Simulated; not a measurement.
# Calculated records

### Convergence of a linear-scaling basis for amorphous SiO1.8 (140 atoms)

The cell holds 140 atoms: 50 Si and 90 O. Its edges and angles: a = 13.095 Å, b = 13.095 Å, c = 13.095 Å, α = 90.0°, β = 90.0°, γ = 90.0°. 140 atoms (50 Si, 90 O) placed at random at 2.1 g/cm^3, melted at 5000 K for 10 ps at fixed volume with the Tersoff Si-O potential (Munetoh et al., Comput. Mater. Sci. 39, 334 (2007)). Quenched from 3800 K to 300 K at 100 K/ps and fixed volume, annealed at 2000 K for 20 ps, held 5 ps.

| Quantity | Value |
| --- | --- |
| method | Kohn-Sham DFT, PBE, PAW (set soft_2), plane waves (and 3 further levels or steps) |
| program | unnamed code |
| settings of one run | cutoff 420 eV, 1×1×1 k-mesh, Gaussian occupations, smearing width 0.025 eV, threads 4, repeats 1×1×1, PAW set soft 2 |
| cost | 12 runs, 46 min in all on 4 threads of Arm Neoverse V2, shared host (the runs of this entry) |
| notes | One k-point samples the zone, so gaps and level spacings can miss the band edges. The program’s warnings: xc potential rough in thin density. The pressure of 1.6 GPa is that of one thermal frame, in which the classical model’s bond lengths enter as well as the volume, without the kinetic term. |
| free energy per atom | -592.2848 eV/atom |
| pressure | 1.556 GPa |
| r.m.s. force component | 1.825 eV/Å |
| spacing of highest filled and lowest empty level | 0.1052 eV |
| wall time of the 12 DFT runs | 46 min |

Against plane waves at 750 eV, the forces differ by 0.35 meV/Å (0.019 %) with support functions medium, and by 0.24 meV/Å in the closest run (support functions high). At 140 atoms the fastest of the runs at a preset level, support functions low, takes 1.9 times the time of plane waves, in 19 SCF cycles against 21.

[Hosts, paths, dates, database ids (printed as entryN), source tags and the programs' standing remarks are cut or masked in the printed files.]
